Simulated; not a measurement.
**C (Fd-3m): As_C, q = +1**

Aim: the structure, spin and electronic states of As_C in C (Fd-3m) with charge +1. The model is a cell of 128 host atoms with 1 C taken out and 1 As put in.

Program: an electronic-structure code. Level of theory: plane-wave PAW DFT, PBEsol; relaxation and single points of a defect supercell at fixed charge in a uniform background. Results are calculated unless marked as measured.

**1. Starting point**

The cell holds 128 atoms: 127 C and 1 As. Its edges and angles: a = 10.052 Å, b = 10.052 Å, c = 10.052 Å, α = 60.0°, β = 60.0°, γ = 60.0°. It derives from C (space group Fd-3m). Nearest the centre at fractional (0.500, 0.500, 0.500): As85 at 0.00 Å, C86 at 1.54 Å, C54 at 1.54 Å, C78 at 1.54 Å, C84 at 1.54 Å, C53 at 2.51 Å, C55 at 2.51 Å, C83 at 2.51 Å. The cell carries charge +1.

Screening for the image-charge correction: ε∞ = 5.87, ε0 = 5.87, from a response run on this crystal (DFPT, PBEsol) at that run's own cell.

The cell's shortest repeat is 10.1 Å.

**2. Relaxing the atoms, PBEsol**

Each atom starts 0.05 Å or so off its site in a random direction: a symmetric start keeps its symmetry, and would miss off-centre moves and Jahn–Teller distortions. Forces are taken at one point at (¼, ¼, ¼). The cell holds 1 electron fewer than the neutral one, with a uniform background that keeps it neutral on the whole.

Contents of qp1.relax/input.yaml:

```yaml
crystal:
  lattice:
    - [0.0, 7.10752372, 7.10752372]
    - [7.10752372, 0.0, 7.10752372]
    - [7.10752372, 7.10752372, 0.0]
  atoms:
    - { symbol: C, position: [0.0, 0.0, 0.0] }
    - { symbol: C, position: [0.0625, 0.0625, 0.0625] }
[... 19 atom lines left out ...]
    - { symbol: C, position: [0.0625, 0.5625, 0.5625] }
[... 1 atom line left out ...]
    - { symbol: C, position: [0.0625, 0.5625, 0.8125] }
[... 21 atom lines left out ...]
    - { symbol: C, position: [0.3125, 0.3125, 0.5625] }
    - { symbol: C, position: [0.25, 0.25, 0.75] }
    - { symbol: C, position: [0.3125, 0.3125, 0.8125] }
[... 3 atom lines left out ...]
    - { symbol: C, position: [0.3125, 0.5625, 0.3125] }
    - { symbol: C, position: [0.25, 0.5, 0.5] }
    - { symbol: C, position: [0.3125, 0.5625, 0.5625] }
    - { symbol: C, position: [0.25, 0.5, 0.75] }
    - { symbol: C, position: [0.3125, 0.5625, 0.8125] }
[... 2 atom lines left out ...]
    - { symbol: C, position: [0.25, 0.75, 0.25] }
    - { symbol: C, position: [0.3125, 0.8125, 0.3125] }
    - { symbol: C, position: [0.25, 0.75, 0.5] }
    - { symbol: C, position: [0.3125, 0.8125, 0.5625] }
    - { symbol: C, position: [0.25, 0.75, 0.75] }
[... 6 atom lines left out ...]
    - { symbol: C, position: [0.5625, 0.0625, 0.5625] }
[... 1 atom line left out ...]
    - { symbol: C, position: [0.5625, 0.0625, 0.8125] }
[... 3 atom lines left out ...]
    - { symbol: C, position: [0.5625, 0.3125, 0.3125] }
    - { symbol: C, position: [0.5, 0.25, 0.5] }
    - { symbol: C, position: [0.5625, 0.3125, 0.5625] }
    - { symbol: C, position: [0.5, 0.25, 0.75] }
    - { symbol: C, position: [0.5625, 0.3125, 0.8125] }
[... 1 atom line left out ...]
    - { symbol: C, position: [0.5625, 0.5625, 0.0625] }
    - { symbol: C, position: [0.5, 0.5, 0.25] }
    - { symbol: C, position: [0.5625, 0.5625, 0.3125] }
    - { symbol: As, position: [0.5, 0.5, 0.5] }
    - { symbol: C, position: [0.5625, 0.5625, 0.5625] }
    - { symbol: C, position: [0.5, 0.5, 0.75] }
    - { symbol: C, position: [0.5625, 0.5625, 0.8125] }
[... 1 atom line left out ...]
    - { symbol: C, position: [0.5625, 0.8125, 0.0625] }
    - { symbol: C, position: [0.5, 0.75, 0.25] }
    - { symbol: C, position: [0.5625, 0.8125, 0.3125] }
    - { symbol: C, position: [0.5, 0.75, 0.5] }
    - { symbol: C, position: [0.5625, 0.8125, 0.5625] }
[... 7 atom lines left out ...]
    - { symbol: C, position: [0.8125, 0.0625, 0.5625] }
[... 4 atom lines left out ...]
    - { symbol: C, position: [0.75, 0.25, 0.25] }
    - { symbol: C, position: [0.8125, 0.3125, 0.3125] }
    - { symbol: C, position: [0.75, 0.25, 0.5] }
    - { symbol: C, position: [0.8125, 0.3125, 0.5625] }
    - { symbol: C, position: [0.75, 0.25, 0.75] }
[... 2 atom lines left out ...]
    - { symbol: C, position: [0.8125, 0.5625, 0.0625] }
    - { symbol: C, position: [0.75, 0.5, 0.25] }
    - { symbol: C, position: [0.8125, 0.5625, 0.3125] }
    - { symbol: C, position: [0.75, 0.5, 0.5] }
[... 5 atom lines left out ...]
    - { symbol: C, position: [0.75, 0.75, 0.25] }
[... 4 atom lines left out ...]
    - { symbol: C, position: [0.8125, 0.8125, 0.8125] }
  host:
    repeats: [4, 4, 4]
    atoms:
      - { symbol: C, position: [0.0, 0.0, 0.0] }
      - { symbol: C, position: [0.25, 0.25, 0.25] }
total_charge: 1
basis:
  ecutwfc: 420
  xc_grid: 2
hamiltonian:
  xc: pbesol
  pseudopotentials: { kind: paw, paw: { folder: soft_1 }, xc_functional: pbe }
kpoints:
  mp_grid: { grid: [1, 1, 1], shift: [0.25, 0.25, 0.25] }
scf:
  occupations: { method: fixed }
  max_iter: 80
output:
  forces: true
  charged_corrections:
    epsilon: 5.87
    static_epsilon: 5.87
    defect_position: [0.5, 0.5, 0.5]
relax:
  f_tol: 0.02
  max_steps: 80
  random_displacement: { amplitude: 0.05, seed: 2111 }
checkpoint:
  write: "../qp1.relax.run"
  compress: false
  write_wavefunctions: true
  write_every: 100000
```

Run with:

```sh
$ dft run input.yaml --threads 4 --pin off --max-ram 7536MiB --backend cpu --events-out ev --progress --plain --runs-dir out
```

Numbers of over 12 decimals in the logs are rounded to 6 here.

Log:

```text
[... repeated set-up lines and file paths are left out, and long positions are rounded to six places ...]
Engine: dft, aarch64-unknown-linux-gnu
Pseudopotentials: kind: paw
Pseudopotential: C, paw, valence charge 4, recommended cutoff 420 eV (normal), soft_1/C.paw
Pseudopotential: As, paw, valence charge 15, recommended cutoff 420 eV (normal), soft_1/As.paw
Functional definition: PBEsol
  exchange = pbesol_x
  correlation = pbesol_c
Crystal: 128 atoms, lattice volume = 718.100 Å³
Basis set: ecut = 420 eV, 14163 PW (Γ), exchange–correlation on 144×144×144 points (8 copies of the dense FFT grid, shifted against one another)
Bands: 389, of which v1, the nominal top of the filled ones, is band 261 counted from 1 (260 counted from 0)
Symmetry: 1 space group operations
k-points: 1
Non-local potential: C, projectors of the file, l = 0: 2, l = 1: 2, l = 2: 1
Non-local potential: As, projectors of the file, l = 0: 2, l = 1: 2, l = 2: 3, l = 3: 1
PAW form: soft (Blöchl's): semilocal exchange-correlation on the pseudo side does not see the compensation charge
PAW frozen core: C, regenerated for the run's functional, and the local potential with it (the file was generated under x = pbe(κ = 0.804, μ = 0.219515), c = pbe(β = 0.066725))
PAW frozen core: As, regenerated for the run's functional, and the local potential with it (the file was generated under x = pbe(κ = 0.804, μ = 0.219515), c = pbe(β = 0.066725))
PAW one-centre angular grid: C, 110 points (default); XC on 64 Gauss nodes
PAW one-centre angular grid: As, 590 points (default); XC on 64 Gauss nodes
Initial density: superposition of atomic densities (chi_scale 0.1, normalization cell, long waves kept (reshape's long-wave potential 0.21 eV rms))
Initial wavefunctions: pseudopotential atomic-orbital guess
Functional: x = pbesol(κ = 0.804, μ = 0.123457), c = pbesol(β = 0.046)
SCF iter   1: F=—  HF=-36169.925451 eV  |F-HF|=—  |Δ(HF+E_count)|=         —  Δρ=1.44e-1  dr2=1.06e2  ethr=3.10e-3  ⟨swp⟩=4.0  Hψ=1312  notcnv=0  defer=122
preconditioner: auto → Resta (q_TF=auto, 2.587 Å⁻¹)  ε∞=4.3  [insulator: Δε(μ)=4.507 eV  Ē_g=17.256 eV  n_scr=180 (ndim 8)  ℏωp=31.4 eV  f_vac=0.000  ε∞_Penn≈4.3]
SCF iter   2: F=—  HF=-36140.608430 eV  |F-HF|=—  |Δ(HF+E_count)|=    2.93e1  Δρ=7.74e-2  dr2=3.12e1  ethr=3.10e-3  ⟨swp⟩=3.0  Hψ=670  notcnv=0  defer=122
SCF iter   3: F=—  HF=-36128.613277 eV  |F-HF|=—  |Δ(HF+E_count)|=    1.20e1  Δρ=7.80e-3  dr2=3.03e-1  ethr=3.10e-3  ⟨swp⟩=3.0  Hψ=538  notcnv=0  defer=120
SCF iter   4: F=—  HF=-36128.636428 eV  |F-HF|=—  |Δ(HF+E_count)|=   2.32e-2  Δρ=3.00e-3  dr2=2.76e-2  ethr=5.80e-5  ⟨swp⟩=4.0  Hψ=540  notcnv=0  defer=126
SCF iter   5: F=—  HF=-36128.658142 eV  |F-HF|=—  |Δ(HF+E_count)|=   2.17e-2  Δρ=7.45e-4  dr2=2.24e-3  ethr=5.29e-6  ⟨swp⟩=2.0  Hψ=533  notcnv=0  defer=126
SCF iter   6: F=—  HF=-36128.657045 eV  |F-HF|=—  |Δ(HF+E_count)|=   1.10e-3  Δρ=1.95e-4  dr2=1.23e-4  ethr=4.29e-7  ⟨swp⟩=2.0  Hψ=652  notcnv=0  defer=126
SCF iter   7: F=—  HF=-36128.657168 eV  |F-HF|=—  |Δ(HF+E_count)|=   1.23e-4  Δρ=4.41e-5  dr2=7.87e-6  ethr=2.36e-8  ⟨swp⟩=2.0  Hψ=531  notcnv=0  defer=126
SCF iter   8: F=-36128.657171 eV  HF=-36128.657171 eV  |F-HF|=8.02e-8  |Δ(HF+E_count)|=   2.95e-6  Δρ=1.07e-5  dr2=3.92e-7  ethr=1.51e-9  ⟨swp⟩=3.0  Hψ=915  notcnv=0
SCF 1 converged in 8 iterations: F = -36128.657171 eV  dr2 = 3.92e-7
  greatest PAW one-centre occupation: 1.000 electrons in one spin orbital (limit 2), on the As atom at site 84 (counted from 0), in its partial waves of l = 2
relax step   1: F+E_penalty+E_count = -36128.65717091 eV  Δ(F+E_penalty+E_count) = +0.000e0 eV  max|allowed force component| = 1.382e1 eV/Å  Δτ_max = 0.0000 Å  (8 SCF iters, dr2 threshold 1.00e-5 eV, accepted)
[... the SCF cycles and remarks between the steps are left out from here to the last step ...]
relax step   2: F+E_penalty+E_count = -36140.83284921 eV  Δ(F+E_penalty+E_count) = -1.218e1 eV  max|allowed force component| = 4.575e0 eV/Å  Δτ_max = 0.1494 Å  (6 SCF iters, dr2 threshold 1.00e-4 eV, accepted)
relax step   3: F+E_penalty+E_count = -36143.24317408 eV  Δ(F+E_penalty+E_count) = -2.410e0 eV  max|allowed force component| = 2.275e-1 eV/Å  Δτ_max = 0.1015 Å  (5 SCF iters, dr2 threshold 1.00e-4 eV, accepted)
relax step   4: F+E_penalty+E_count = -36143.22184381 eV  Δ(F+E_penalty+E_count) = +2.133e-2 eV  max|allowed force component| = 2.567e-1 eV/Å  Δτ_max = 0.0141 Å  (4 SCF iters, dr2 threshold 3.23e-6 eV, rejected (line search))
relax step   5: F+E_penalty+E_count = -36143.24817163 eV  Δ(F+E_penalty+E_count) = -4.998e-3 eV  max|allowed force component| = 2.945e-2 eV/Å  Δτ_max = 0.0051 Å  (6 SCF iters, accepted)
relax step   6: F+E_penalty+E_count = -36143.24839495 eV  Δ(F+E_penalty+E_count) = -2.233e-4 eV  max|allowed force component| = 2.642e-2 eV/Å  Δτ_max = 0.0013 Å  (4 SCF iters, accepted)
SCF iter   1: F=—  HF=-36143.249134 eV  |F-HF|=—  |Δ(HF+E_count)|=         —  Δρ=6.37e-5  dr2=2.15e-5  ethr=4.36e-8  ⟨swp⟩=4.0  Hψ=731  notcnv=0  defer=122
SCF iter   2: F=—  HF=-36143.248443 eV  |F-HF|=—  |Δ(HF+E_count)|=   6.91e-4  Δρ=3.00e-5  dr2=3.72e-6  ethr=4.12e-9  ⟨swp⟩=2.0  Hψ=441  notcnv=0  defer=122
SCF iter   3: F=—  HF=-36143.248442 eV  |F-HF|=—  |Δ(HF+E_count)|=   1.23e-6  Δρ=5.11e-6  dr2=1.12e-7  ethr=7.12e-10  ⟨swp⟩=2.0  Hψ=528  notcnv=0  defer=122
SCF iter   4: F=-36143.248442 eV  HF=-36143.248442 eV  |F-HF|=2.71e-9  |Δ(HF+E_count)|=   2.77e-8  Δρ=1.21e-6  dr2=7.17e-9  ethr=1.92e-11  ⟨swp⟩=4.0  Hψ=960  notcnv=0
SCF 7 converged in 4 iterations: F = -36143.248442 eV  dr2 = 7.17e-9
relax step   7: F+E_penalty+E_count = -36143.24844194 eV  Δ(F+E_penalty+E_count) = -4.700e-5 eV  max|allowed force component| = 1.430e-3 eV/Å  Δτ_max = 0.0007 Å  (4 SCF iters, accepted)
NSCF: frozen V_eff on 1 k-points
the band table was solved once a step of the walk had ended and its energy, with any forces and stress, was formed, with the checks that follow a solve (1828 applications of the Hamiltonian). They found nothing against the state; [...]
SCF converged after 4 iterations
Free energy (F): -36143.248442 eV
Harris-Foulkes:  -36143.248442 eV  (|F-HF|=2.71e-9)
Internal energy: -36143.248442 eV  (E = F + TS)
E sigma→0 (E₀):  -36143.248442 eV
Fermi energy:    13.608089 eV
--- Per-component energies (eV) ---
  E_band       = 2173.120118
  E_kinetic    = 11567.159632
  E_local      = -8981.047284  (includes V_loc(G=0)·N_el)
  E_nonlocal   = 2527.238818
  E_hartree    = 2857.539055
  E_xc         = -6100.456587
  E_vxc        = -7545.160686  (∫ρ·V_xc dr)
  E_paw        = -14177.586627  (= ΣΔE_a)
  E_vpaw       = -1110.150763  (= ΣTr[D̂ρ^β])
  E_aug_tail   = 0.002586  (compensation charges beyond the density's cutoff)
  E_ewald      = -23839.744226
  E_core_change = 3.646192  (= ΣΔE_core)
  E_smearing   = -0.000000  (= −TS)
  E_closure    = -0.000000  (closes the sum)
  E_deformation_potential = 22.092026  (in the stress; not in F)
  Σ components = -36143.248442   (vs F -36143.248442, Δ=0.00e0)
--- Forces (eV/Å), atoms counted from 1 ---
  atom   1  C     -0.00008906     0.00006750    -0.00011824
  atom   2  C      0.00017385     0.00034076     0.00035690
  [... 50 atoms left out ...]
  atom  53  C     -0.00082502     0.00003576    -0.00012749
  atom  54  C      0.00111180    -0.00099323    -0.00002807
  atom  55  C     -0.00087743     0.00059643    -0.00016330
  [... 5 atoms left out ...]
  atom  61  C     -0.00057801     0.00052740    -0.00020465
  [... 16 atoms left out ...]
  atom  78  C     -0.00075778     0.00081100     0.00074102
  atom  79  C      0.00038409    -0.00033569    -0.00010155
  [... 4 atoms left out ...]
  atom  84  C      0.00062651     0.00076227     0.00094340
  atom  85  As    -0.00001613    -0.00075813    -0.00088776
  atom  86  C     -0.00123509    -0.00142979    -0.00021076
  atom  87  C      0.00065336     0.00064911    -0.00067560
  [... 41 atoms left out ...]
  max |Σ_I F_I| component: 1.96e-5 eV/Å
--- Charged-cell corrections in eV (Makov–Payne, q = +1.000 e, ε = 5.870) ---
  F (periodic)     = -36143.248442  (uncorrected; the corrections below are reported, never added to it)
  E_corr1          = +0.395605  (monopole, q²α_M/2εL)
  F Makov-Payne    = -36142.852837  (F + E_corr1; no measured alignment; for a localised charge, not one spread in a band: unchecked)
  no potential alignment in this run, which stands beside a crystal: run the host's input off dft write-host-input, and read the two finished runs by dft place-levels (neither reads a slab, a wire or a sheet, whose cell leaves a vacuum)
--- Band table (eV) ---
  k-point 0: bands = ["-23.0832", "-23.0800", "-23.0800", "-23.0157", [... 381 left out ...] "24.6777", "24.6777", "24.7196", "24.7514"]
--- Relaxed structure (7 steps of the walk, 6 accepted, 0 SCFs on fresh bases) ---
  F+E_penalty+E_count = -36143.24844194 eV   max|allowed force component| = 1.430e-3 eV/Å
  atoms:
    - { symbol: C, position: [-9.649513741343154e-5, -0.000411, 0.000332] }
    - { symbol: C, position: [0.062421, 0.062106, 0.062849] }
    [... 50 atoms left out ...]
    - { symbol: C, position: [0.243929, 0.500096, 0.500839] }
    - { symbol: C, position: [0.285681, 0.570986, 0.571730] }
    - { symbol: C, position: [0.243760, 0.500208, 0.755186] }
    [... 5 atoms left out ...]
    - { symbol: C, position: [0.243761, 0.754445, 0.500948] }
    [... 16 atoms left out ...]
    - { symbol: C, position: [0.571301, 0.285361, 0.571733] }
    - { symbol: C, position: [0.500522, 0.243445, 0.755187] }
    [... 4 atoms left out ...]
    - { symbol: C, position: [0.571303, 0.570988, 0.286101] }
    - { symbol: As, position: [0.500039, 0.499719, 0.500460] }
    - { symbol: C, position: [0.571593, 0.571277, 0.572023] }
    - { symbol: C, position: [0.500597, 0.500282, 0.755202] }
    [... 41 atoms left out ...]
```

Wall time 1.7 min (4 threads of Arm Neoverse V1, shared host); peak memory 1.9 GiB; 6.3 min of CPU time.

The steps of the relaxation:

```csv
step,energy less that of the first step (eV),largest force component (eV/Å)
1,0.0000,13.8186
2,-12.1757,4.5753
3,-14.5860,0.2275
4,-14.5647,0.2567
5,-14.5910,0.0294
6,-14.5912,0.0264
7,-14.5913,0.0014
```

Relaxation step 4 was tried and not accepted.

The atoms that moved most (Å, from the sites as typed, ahead of the random displacement, the mean shift of all atoms taken out):

```csv
atom,dx,dy,dz,length
C86,0.130,0.130,0.130,0.225
C84,-0.127,-0.127,0.126,0.220
C78,-0.127,0.126,-0.127,0.220
C54,0.126,-0.127,-0.127,0.220
C79,-0.010,0.038,-0.040,0.056
C61,0.038,-0.040,-0.010,0.056
C55,0.038,-0.010,-0.040,0.056
C109,-0.040,0.038,-0.010,0.056
```

The largest force component ends at 0.0014 eV/Å, within the tolerance of 0.02 eV/Å. The energy fell by 14.59 eV, counted from the randomly displaced start.

Neighbours of As85 at the end:

```csv
atom,distance (Å)
C78,1.759
C54,1.759
C84,1.759
C86,1.762
C117,2.566
C93,2.566
C87,2.566
C115,2.568
C109,2.568
C91,2.568
C79,2.568
C55,2.568
C61,2.568
C83,2.570
C77,2.570
C53,2.571
```

(Continued in part 2 of 2.)

[Logs are printed without paths, hosts, clocks, repeated set-up lines and the standing remarks that a program may print on its own settings, such as how far it seeks lower states.]

[Hosts, paths, dates, database ids (printed as entryN), source tags and the programs' standing remarks are cut or masked in the printed files.]

[A defect's name tells the site on which it was built; relaxed atoms can leave that site.]

[For some hosts the program warned that the k-mesh of the response run may be too coarse for force constants and the static dielectric constant; such warnings are not shown here.]
